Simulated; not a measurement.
# K7RbCl8 (K on 88 % of the Rb sites, one arrangement): spectral function in the small cell's zone, part 2 of 3

How much of the parent's band structure survives the second element in K7RbCl8 (K on 88 % of the Rb sites, one arrangement)?

DFT, LDA, plane-wave PAW, default files, scalar-relativistic.

So far: The structure; Relaxing the atoms; Effective bands.

The structure was built from a prototype and need not be the compound's stable phase.

## 3. Effective bands (continued)

A(k,E), total over k along the path and E. Zero: valence-band maximum.

Ten even steps from '_' (0.0 eV⁻¹) to '@' (3.7 eV⁻¹), each cell a mean:
```
____----------::::--==--______++..__________....::..__....::
..==--______::..__::..++==..++::________________________::__
++==__________::::______--++--____________________________::
--______________________..--________________________________
____________________________________________________________
____________________________________________________________
____________________________________________________________
____________________________________________________________
____________________________________________________________
______________....__________________________________________
@@%%++++++++::::::::--++%%@@@@++..__________..++++::____::::
__....____..::====++++--______==%%%%==__..====..____..--==++
____..::..::::........____________..**%%%%++--::::**##++::..
________..______________________________________..__________
____________________________________________________________
____________________________________________________________
____________________________________________________________
____________________________________________________________
____________________________________________________________
____________________________________________________________
____________________________________________________________
____________________________________________________________
```
Columns: k along the path (Å⁻¹) from 0 to 6.51 (not evenly spaced); rows upwards: E (eV) from -9.12 to 7.61.

Peaks of A(k,E) at the labelled points: for each region the eleven nearest the zero at most, each over 6 % of that point's highest, and the highest may be left out; weight and spread sum the levels within three half widths or 0.3 eV, so near peaks share levels. Peaks of the spectral function:

```csv
point,weight on,E (eV),A (1/eV),weight near the peak,rms spread of levels (eV)
Γ,total,-8.38,1.59,0.4,0
Γ,total,-0.22,11.78,2.973,0.006
Γ,total,5.14,3.926,0.978,0
Γ,total,6,7.339,1.998,0.054
X,total,-8.38,1.653,0.416,0
X,total,-2.3,3.652,0.993,0.024
X,total,-0.32,7.76,1.993,0.011
X,total,7.6,3.766,0.992,0.019
M,total,-8.38,1.37,0.344,0
M,total,-1.46,5.248,1.976,0.061
M,total,-1.38,5.207,1.976,0.061
M,total,0,3.934,0.994,0.013
M,total,5.8,2.602,0.991,0.112
M,total,6.02,1.774,0.991,0.112
M,total,7.1,3.933,0.993,0
R,total,-8.38,1.278,0.321,0
R,total,-1.8,11.85,2.979,0
```

Edge weights, by row:

| state (among the solved points) | E (eV) | k1 | k2 | k3 | weight |
| --- | --- | --- | --- | --- | --- |
| valence top | 0 | 0 | 0.5 | 0.5 | 0.332 |
| valence top | 0 | 0.5 | 0.5 | 0 | 0.332 |
| valence top | 0 | 0.5 | 0 | 0.5 | 0.332 |
| conduction bottom | 5.128 | 0 | 0 | 0 | 0.978 |

The DOS has structure finer than the step of the table below, so its rows give means over 2 eV, whole bins alone (the curve runs from -27.4 to 8.00 eV). Peaks (eV: height): total -12.9: 32.8, -11.0: 78.6, -1.5: 36.8, -0.5: 41.2; Cl 3p -1.5: 34.7, -1.0: 27.8, -0.5: 40.2; K 3p -11.0: 73.9; Cl 3s -12.9: 24.8, -11.0: 4.24; Rb 4p -8.4: 29.3.

* holds the states left over by the projection beside any projected weight of its own, shared among the starred shells. DOS against E, zero at the valence-band maximum; means over each step; 7 of 11 lines; values in states/eV/cell:

| E (eV) | total | Cl 3p | K 3p | Cl 3s | Rb 4p | K 4s | K 4p* |
| --- | --- | --- | --- | --- | --- | --- | --- |
| -26 | 3.8e-4 | 0 | 0 | 0 | 0 | 0 | 0 |
| -24 | 1.000 | 0.00444 | 1.0e-4 | 2.3e-4 | 0 | 0.0290 | 0 |
| -22 | 0 | 0 | 0 | 0 | 0 | 0 | 0 |
| -20 | 0 | 0 | 0 | 0 | 0 | 0 | 0 |
| -18 | 0 | 0 | 0 | 0 | 0 | 0 | 0 |
| -16 | 0 | 0 | 0 | 0 | 0 | 0 | 0 |
| -14 | 0.690 | 0.00106 | 0.102 | 0.518 | 0.00389 | 0.0562 | 0 |
| -12 | 22.3 | 0.157 | 15.0 | 6.57 | 0.0377 | 0.404 | 0.00537 |
| -10 | 6.03 | 0.0244 | 5.60 | 0.399 | 0.00419 | 0.00183 | 0.00145 |
| -8 | 3.00 | 0.0592 | 0 | 0.0427 | 2.87 | 0.00926 | 0.0198 |
| -6 | 0 | 0 | 0 | 0 | 0 | 0 | 0 |
| -4 | 0 | 0 | 0 | 0 | 0 | 0 | 0 |
| -2 | 12.5 | 11.6 | 0 | 0.0388 | 0 | 0.417 | 0.278 |
| 0 | 11.5 | 11.2 | 0 | 0.0166 | 0 | 0.0483 | 0.175 |
| 2 | 0 | 0 | 0 | 0 | 0 | 0 | 0 |
| 4 | 0.00112 | 0 | 0 | 2.6e-4 | 0 | 7.5e-4 | 0 |
| 6 | 4.32 | 0.129 | 0 | 0.183 | 0 | 1.30 | 2.22 |

This run's widths, added to any smearing of the DOS itself: Gaussian 0.3 eV, Lorentzian 0.05 eV. The intensity by binding energy, zero at the valence-band maximum; values in % of the maximum within 13 eV:

```
binding energy (eV)  21.2 eV  40.8 eV  100 eV  1486.7 eV  9251.7 eV
                 -1    0.392   0.0650   0.154     0.0863     0.0263
                  0     23.5     3.38    8.93       4.71       1.08
                  1     68.3     9.98    26.0       13.8       3.44
                  2     26.5     4.15    10.2       5.56       1.73
                  3    0.411   0.0814   0.167      0.101     0.0383
                  4    0.150   0.0497  0.0700     0.0526     0.0284
                  5   0.0795   0.0530  0.0477     0.0478     0.0332
                  6   0.0496   0.0791  0.0440     0.0615     0.0499
                  7   0.0340    0.182  0.0537      0.120      0.109
                  8        -     4.96   0.262       2.63       2.76
                  9        -     1.11   0.174      0.654      0.630
                 10        -    0.610   0.492      0.567      0.330
                 11        -     92.2    91.4       92.4       38.8
                 12        -     2.82    1.89       3.03       4.16
                 13        -     37.1    20.7       40.6       67.7
                 14        -    0.277   0.180      0.296      0.416
                 15        -    0.100  0.0702      0.106      0.134
                 16        -   0.0550  0.0401     0.0588     0.0712
                 17        -   0.0355  0.0268     0.0391     0.0479
                 18        -   0.0252  0.0198     0.0294     0.0379
                 19        -   0.0190  0.0157     0.0243     0.0347
                 20        -   0.0150  0.0134     0.0224     0.0369
                 21        -   0.0125  0.0125     0.0236     0.0466
                 22        -   0.0114  0.0134     0.0307     0.0750
                 23        -   0.0144  0.0209     0.0641      0.199
                 24        -     1.03    1.60       6.97       26.7
                 25        -   0.0231  0.0483      0.168      0.545
                 26        -  0.00805  0.0616      0.166      0.366
                 27        -        -    3.11       8.28       16.7
```

Maxima picked by a test of local sharpness, so broad peaks and shoulders can be missing; peaks within 0.45 eV of a curve's cut are left out. Valence peaks, by row:

| photon energy (eV) | binding energy (eV) | height (% of the maximum within 13 eV) | main shell | its share (%) |
| --- | --- | --- | --- | --- |
| 21.2 | 1.524 | 93.24 | Cl 3p | 99.92 |
| 21.2 | 1.024 | 68.71 | Cl 3p | 99.96 |
| 21.2 | 0.4239 | 100 | Cl 3p | 99.98 |
| 40.8 | 12.82 | 54.29 | Cl 3s | 89.72 |
| 40.8 | 11.12 | 100 | K 3p | 92.25 |
| 40.8 | 8.424 | 76.85 | Rb 4p | 99.01 |
| 40.8 | 1.524 | 13.87 | Cl 3p | 95.77 |
| 40.8 | 0.4239 | 14.42 | Cl 3p | 98.84 |
| 100 | 24.22 | 4.228 | Rb 4s | 98.62 |
| 100 | 12.82 | 30.23 | Cl 3s | 84.31 |
| 100 | 11.12 | 100 | K 3p | 95.61 |
| 100 | 1.524 | 35.56 | Cl 3p | 99.3 |
| 100 | 1.024 | 26.15 | Cl 3p | 99.53 |
| 100 | 0.4239 | 37.98 | Cl 3p | 99.77 |
| 1487 | 24.22 | 18.47 | Rb 4s | 99.56 |
| 1487 | 12.82 | 59.68 | Cl 3s | 91.6 |
| 1487 | 11.12 | 100 | K 3p | 91.41 |
| 1487 | 8.424 | 40.21 | Rb 4p | 97.83 |
| 1487 | 1.524 | 19.06 | Cl 3p | 97.43 |
| 1487 | 0.4239 | 20.09 | Cl 3p | 99.19 |
| 9252 | 24.22 | 70.81 | Rb 4s | 99.81 |
| 9252 | 12.82 | 100 | Cl 3s | 97.55 |
| 9252 | 11.07 | 40.2 | K 3p | 60.28 |
| 9252 | 8.424 | 42.56 | Rb 4p | 97.25 |
| 9252 | 1.474 | 5.057 | Cl 3p | 81.35 |
| 9252 | 0.4239 | 4.728 | Cl 3p | 94.36 |

The intensity has structure finer than the step of the table below, so its rows give means over 1 eV, whole bins alone (the curve runs from -27.4 to 1.40 eV). Peaks (eV: height): Cl K-beta -1.0: 99.9; Cl L2,3 -12.7: 99.6.

Shapes are the site's partial DOS without matrix elements, which overweights lines from ligand s bands. The intensity by emission energy less the core level's binding energy, zero at the valence-band maximum; means over each step; values in % of the unpolarised maximum:

| emission energy less the core level's binding energy (eV) | Cl K-beta | Cl L2,3 |
| --- | --- | --- |
| -26 | 0.0512 | 0.00979 |
| -25 | 0.0614 | 0.0122 |
| -24 | 0.0774 | 0.0162 |
| -23 | 0.0621 | 0.0162 |
| -22 | 0.0637 | 0.0197 |
| -21 | 0.0696 | 0.0247 |
| -20 | 0.0772 | 0.0319 |
| -19 | 0.0864 | 0.0429 |
| -18 | 0.0977 | 0.0607 |
| -17 | 0.112 | 0.0929 |
| -16 | 0.130 | 0.161 |
| -15 | 0.156 | 0.361 |
| -14 | 0.209 | 4.22 |
| -13 | 0.383 | 70.8 |
| -12 | 0.750 | 34.9 |
| -11 | 1.18 | 12.3 |
| -10 | 0.573 | 1.62 |
| -9 | 0.695 | 0.454 |
| -8 | 0.866 | 0.507 |
| -7 | 0.825 | 0.0733 |
| -6 | 1.15 | 0.0454 |
| -5 | 1.84 | 0.0337 |
| -4 | 3.59 | 0.0271 |
| -3 | 11.7 | 0.0345 |
| -2 | 58.0 | 0.315 |
| -1 | 97.5 | 0.505 |
| 0 | 57.8 | 0.119 |

Window up to 8.0 eV; the window's lower edge cuts through K 3s, whose entries are artefacts of the cut. Shell moments, by row:

| element | shell | occupied states an atom | centre of occupied part (eV) | rms width of occupied part (eV) | centre up to the window's top (eV) | rms width up to the window's top (eV) |
| --- | --- | --- | --- | --- | --- | --- |
| K | 3s | 0.9746 | -27.35 | 0.07104 | -27.35 | 0.07104 |
| K | 4s | 0.2875 | -8.492 | 7.216 | 3.445 | 7.49 |
| K | 3p | 5.924 | -11.19 | 0.3738 | -11.19 | 0.3738 |
| K | 4p* | 0.1371 | -1.573 | 1.914 | 6.838 | 2.085 |
| Rb | 4s | 1.927 | -24.22 | 0.07783 | -24.22 | 0.07783 |
| Rb | 5s | 0.2842 | -7.872 | 6.357 | 3.579 | 7.149 |
| Rb | 4p | 5.829 | -8.462 | 0.4955 | -8.462 | 0.4955 |
| Rb | 5p* | 0.219 | -1.206 | 1.124 | 6.613 | 2.393 |
| Cl | 3s | 1.897 | -12.41 | 1.166 | -11.56 | 4.124 |
| Cl | 3p | 5.776 | -1.12 | 1.263 | -0.9935 | 1.614 |

The spectra weight each projected shell by its atomic cross section (Dirac–Hartree–Slater) and angular factor, for linear light with the analyser at 10° from the polarisation. Broadening, on top of any smearing of the DOS itself: a Gaussian of 0.3 eV and a Lorentzian of 0.05 eV plus 0 times the binding energy (full widths), Fermi edge at 77 K. Curves are cut 10 eV under the photon energy, above any shell that the free atom's threshold puts out of reach, or at the lower edge of the window: 7.4 eV at 21.2 eV, 26.3 eV at 40.8 eV, 27.4 eV at 100 eV, 27.4 eV at 1486.7 eV and 27.4 eV at 9251.7 eV. A star in tables and legends marks shells that hold the states left over by the projection (0.5 % of the filled ones), a stand-in for orbitals that the files don't project on. Dipole terms alone, which is rough above 3 keV; no background, satellites or final-state effects.

How the area divides among the shells (%):

```csv
shell,21.2 eV,40.8 eV,100 eV,1486.7 eV,9251.7 eV
K 3s,0.0,0.0,5.3,11.7,22.2
K 3p,0.0,38.9,41.6,33.3,8.4
Rb 4s,0.0,0.7,1.1,4.2,15.3
Rb 4p,0.0,21.0,0.7,9.4,9.2
Cl 3s,0.0,25.2,13.6,24.5,40.9
Cl 3p,99.9,13.7,37.5,16.5,3.5
```

The window's lower edge cuts through K 3s, so the shares at energies that reach it are artefacts of the cut.

Cross sections used, in Mb an electron:

| shell | 21.2 eV | 40.8 eV | 100 eV | 1486.7 eV | 9251.7 eV |
| --- | --- | --- | --- | --- | --- |
| K 3s | - | - | 0.17 | 0.0019 | 2.4e-5 |
| K 3p | - | 0.19 | 0.20 | 8.2e-4 | 2.1e-6 |
| Rb 4s | - | 0.043 | 0.089 | 0.0017 | 4.1e-5 |
| Rb 4p | - | 0.44 | 0.047 | 0.0014 | 1.2e-5 |
| Cl 3s | - | 0.19 | 0.13 | 0.0012 | 1.4e-5 |
| Cl 3p | 2.7 | 0.12 | 0.15 | 3.8e-4 | 8.2e-7 |

States with weight above 0.08 nearest the zero at Γ of the zone, within the window kept, -8.4 to 7.8 eV (levels that the program groups as degenerate share a row):

```csv
E (eV),"weight, total"
-8.38,0.40
-0.22,2.96
5.13,0.98
5.79,0.17
5.99,1.82
```

States with weight above 0.08 nearest the zero at X of the zone, within the window kept, -8.4 to 7.8 eV (levels that the program groups as degenerate share a row):

```csv
E (eV),"weight, total"
-8.38,0.42
-2.31,0.66
-2.26,0.33
-0.33,0.99
-0.31,0.99
7.59,0.66
7.63,0.33
```

States with weight above 0.08 nearest the zero at M of the zone, within the window kept, -8.4 to 7.8 eV (levels that the program groups as degenerate share a row):

```
E (eV)  weight, total
 -8.38           0.34
 -1.48           1.00
 -1.36           0.98
 -0.02           0.33
  0.00           0.66
  5.79           0.61
  6.03           0.33
  7.11           0.99
```

States with weight above 0.08 nearest the zero at R of the zone, within the window kept, -8.4 to 7.8 eV (levels that the program groups as degenerate share a row):

```csv
E (eV),"weight, total"
-8.38,0.32
-1.81,2.98
```

The largest force component on a free atom is 0.021 eV/Å, so the atoms are at rest for these settings too.

## 4. An end member: RbCl

The levels are followed along a path through the zone.

System of this step: RbCl. Symmetry: Pm-3m, No. 221, cubic system. The conventional cell has a = 3.740 Å, b = 3.740 Å, c = 3.740 Å, α = 90.00°, β = 90.00°, γ = 90.00°. Nearest to Rb lie 8 Cl at 3.24 Å. Nearest to Cl lie 8 Rb at 3.24 Å. Farther neighbours and most contacts between anions are not listed.

The pure end member fixes one end of the scale.

Input file input.yaml:

```yaml
crystal:
  lattice:
    - [3.74, 0.0, 0.0]
    - [0.0, 3.74, 0.0]
    - [0.0, 0.0, 3.74]
  atoms:
    - { symbol: Rb, position: [0.0, 0.0, 0.0] }
    - { symbol: Cl, position: [0.5, 0.5, 0.5] }
kpoints:
  mp_grid: { grid: [8, 8, 8] }
  band_path:
    path:
      - [[0.0, 0.0, 0.0], [0.0, 0.5, 0.0], [0.5, 0.5, 0.0], [0.0, 0.0, 0.0], [0.5, 0.5, 0.5], [0.0, 0.5, 0.0]]
      - [[0.5, 0.5, 0.5], [0.5, 0.5, 0.0]]
    npoints: 11
scf:
  occupations: { method: fermi_dirac, width: 0.02 }
  n_extra_bands: 12
hamiltonian:
  xc: lda
  pseudopotentials: { kind: paw }
output:
  forces: true
  stress: true
  dos:
    projected: true
    de: 0.05
    e_range: [-30, 12]
    nscf_kmesh: { grid: [10, 10, 10] }
  fatbands: true
```

Launch:

```sh
> dft run input.yaml --threads 8 --pin off --max-ram 12288MiB --backend cpu --events-out ev --progress --plain --runs-dir out
```

Numbers of over 12 decimals in the logs are rounded to 6 here.

Output:

```text
[...]
Crystal: 2 atoms, lattice volume = 52.314 Å³
Basis set: ecut = 420 eV, 1021 PW (Γ)
Bands: 20, of which v1, the nominal top of the filled ones, is band 8 counted from 1 (7 counted from 0)
Symmetry: 48 space group operations
[...]
k-points: 35 of 512
[...]
SCF iter   1: F=—  HF=-4218.752285 eV  |F-HF|=—  |Δ(HF+E_count)|=         —  Δρ=6.63e-3  dr2=2.40e-2  ethr=1.77e-3  ⟨swp⟩=8.8  Hψ=4479  notcnv=0  defer=27
[...]
SCF iter   6: F=-4218.745398 eV  HF=-4218.745398 eV  |F-HF|=2.64e-11  |Δ(HF+E_count)|=   2.83e-9  Δρ=2.53e-6  dr2=9.24e-10  ethr=2.32e-10  ⟨swp⟩=8.5  Hψ=3722  notcnv=0
SCF 1 converged in 6 iterations: F = -4218.745398 eV  dr2 = 9.24e-10
[...]
SCF converged after 6 iterations
Free energy (F): -4218.745398 eV
[...]
Internal energy: -4218.745398 eV  (E = F + TS)
E sigma→0 (E₀):  -4218.745398 eV
Fermi energy:    6.383480 eV
[...]
--- Stress (GPa, compression-positive) ---
        1.056117      -0.000000       0.000000
        0.000000       1.056117       0.000000
        0.000000       0.000000       1.056117
  P = ⅓ Tr σ = 1.0561 GPa (10.561 kbar)
--- Band table (eV; the first three rows and the last of 35) ---
  k-point 0: bands = [... 4 lower, -4.3976, 3.6554, 3.6554, 3.6554, 9.0200, 9.4699, 9.4699, 15.0318, ... 8 higher]
  k-point 1: bands = [... 4 lower, -4.3790, 3.2906, 3.6232, 3.6232, 9.4789, 9.6141, 9.9309, 14.9168, ... 8 higher]
  k-point 2: bands = [... 4 lower, -4.3335, 2.5645, 3.5430, 3.5430, 10.0336, 10.5486, 11.0735, 14.7613, ... 8 higher]
  k-point 34: bands = [... 4 lower, -4.8969, 2.0476, 2.0476, 2.0476, 13.7772, 13.7772, 13.7772, 14.0806, ... 8 higher]
```

Run time: 0.96 s. Hardware: 8 threads of AMD EPYC 7B13 (Zen 3), shared host; peak memory 0.39 GiB; 5.2 s of CPU time.

This step gave:

- free energy: -4218.7454 eV
- Fermi energy: 6.383 eV
- pressure: 1.056 GPa
- gap on the k-mesh: 5.304 eV
- share of occupied states in no projected shell: 0.0052 of the occupied states in the window
- gap on the path: 5.304 eV
- least direct gap on the path: 5.365 eV
- valence top on path: 0 eV

The electronic bands at the labelled points (eV, zero at the valence-band maximum; v1 is the highest filled band, c1 the lowest empty one):

```csv
point,v4,v3,v2,v1,c1,c2,c3
Γ,-8.11,-0.06,-0.06,-0.06,5.30,5.75,5.75
0.45 of the way,-8.06,-1.02,-0.16,-0.16,6.22,6.61,7.12
X,-7.98,-1.98,-0.29,-0.29,7.37,8.75,8.96
0.45 of the way,-7.95,-1.52,-0.61,-0.17,7.03,7.85,9.35
M,-7.90,-0.94,-0.94,0.00,5.97,6.84,8.79
0.45 of the way,-7.98,-1.21,-0.65,-0.15,6.91,7.40,8.81
Γ,-8.11,-0.06,-0.06,-0.06,5.30,5.75,5.75
0.45 of the way,-8.16,-0.86,-0.71,-0.71,8.05,8.13,8.13
R,-8.61,-1.67,-1.67,-1.67,10.06,10.06,10.06
0.55 of the way,-8.27,-1.38,-0.95,-0.43,7.85,8.19,8.30
X,-7.98,-1.98,-0.29,-0.29,7.37,8.75,8.96
jump to R,-8.61,-1.67,-1.67,-1.67,10.06,10.06,10.06
0.45 of the way,-8.32,-1.36,-1.36,-1.05,7.89,8.84,9.15
M,-7.90,-0.94,-0.94,0.00,5.97,6.84,8.79
```

Of the projections kept (Rb s, Rb p, Cl s, Cl p, not projected), the largest for each band there; the rest of the weight can lie on other orbitals:

```
point         v4         v3         v2         v1                  c1                  c2                  c3
    Γ  Rb p 0.98  Cl p 0.97  Cl p 0.97  Cl p 0.97           Rb s 0.77  not projected 1.00  not projected 1.00
    X  Rb p 1.00  Cl p 0.82  Cl p 0.98  Cl p 0.98  not projected 1.00           Rb s 0.69  not projected 1.00
    M  Rb p 1.00  Cl p 0.94  Cl p 0.94  Cl p 1.00           Rb s 0.62  not projected 1.00  not projected 1.00
    Γ  Rb p 0.98  Cl p 0.97  Cl p 0.97  Cl p 0.97           Rb s 0.77  not projected 1.00  not projected 1.00
    R  Rb p 1.00  Cl p 0.97  Cl p 0.97  Cl p 0.97  not projected 1.00  not projected 1.00  not projected 1.00
    X  Rb p 1.00  Cl p 0.82  Cl p 0.98  Cl p 0.98  not projected 1.00           Rb s 0.69  not projected 1.00
```

The electronic bands as a text plot (rows in eV, shown from -8.0 to 10.1 only):

```
    9.7 |          ++      +                ++++++        ++
    8.9 |      ++++  ++++++ +            ++++    +++   +++ ++++++
    8.2 |    ++   ++         +          + ++      ++++++    +++
    7.4 |   ++ ++++ ++   ++++++       ++              ++++   + +
    6.7 |  ++++    ++ +++ ++++++     +                        + +
    5.9 |++++        +++++     ++++++                          ++
    5.2 |+                       +++
    4.4 |
    3.7 |
    2.9 |
    2.2 |
    1.4 |
    0.7 |
   -0.1 |*****************************              ******     **
   -0.9 |  **      *************     *******     ******      ****
   -1.6 |    *** ****                      ************** ****
   -2.4 |       *                                        *
   -3.1 |
   -3.9 |
   -4.6 |
   -5.4 |
   -6.1 |
   -6.9 |
   -7.6 |      **************                           **     **
         Γ      X      M          Γ            R        X|R     M
```

This run's widths, added to any smearing of the DOS itself: Gaussian 0.3 eV, Lorentzian 0.2 eV plus 0.05 an eV of depth. Table of intensity by binding energy, zero at the valence-band maximum; values in % of the maximum within 13 eV:

```
binding energy (eV)  21.2 eV  40.8 eV  900 eV  1486.7 eV  5950 eV
                  0     44.4     15.1    18.1       12.0     4.52
                  2     9.74     3.69    4.40       3.07     1.48
                  4    0.631     1.03    1.13       1.05    0.976
                  6    0.227     2.86    2.96       2.93     2.94
                  8        -     80.3    80.1       80.2     80.2
                 10        -     6.04    6.53       6.49     6.63
                 12        -     8.71    16.5       15.9     17.7
                 14        -     1.57    2.77       2.69     3.05
                 16        -    0.485   0.848      0.847     1.07
                 18        -    0.278   0.625      0.650    0.977
                 20        -    0.221   0.827      0.896     1.58
                 22        -    0.324    2.29       2.54     4.88
                 24        -     2.11    20.5       23.0     45.2
```

Recipe: projected DOS times atomic cross section and asymmetry factor (unpolarised light, 45° from the beam), occupied states only, Fermi edge at 77 K, a Lorentzian width of 0.2 eV growing by 0.05 eV per eV of binding energy, and a resolution of 0.3 eV. Curves are cut 10 eV under the photon energy, above any shell that the free atom's threshold puts out of reach, or at the lower edge of the window: 7.1 eV at 21.2 eV, 25.8 eV at 40.8 eV, 25.8 eV at 900 eV, 25.8 eV at 1486.7 eV and 25.8 eV at 5950 eV. Matrix elements of the solid and inelastic losses aren't modelled, nor non-dipole terms, which matter above 3 keV.

How the area divides among the shells (%):

```csv
shell,21.2 eV,40.8 eV,900 eV,1486.7 eV,5950 eV
Rb 4s,0.0,2.0,15.4,18.3,32.8
Rb 4p,0.0,65.5,49.2,52.4,47.7
Cl 3s,0.0,8.7,13.8,14.0,14.3
Cl 3p,99.9,23.7,21.4,15.0,4.9
```

At this level the gap is 5.30 eV on the path.

(Continued in part 3 of 3.)

[Logs are printed without paths, hosts, clocks, repeated set-up lines and the standing remarks that a program may print on its own settings, such as how far it seeks lower states.]

[Hosts, paths, dates, database ids (printed as entryN), source tags and the programs' standing remarks are cut or masked in the printed files.]

[Maps of the electrostatic potential energy from the program leave out the sawtooth potential of an applied field or a dipole correction, so their vacuum need not be flat; work functions include it.]
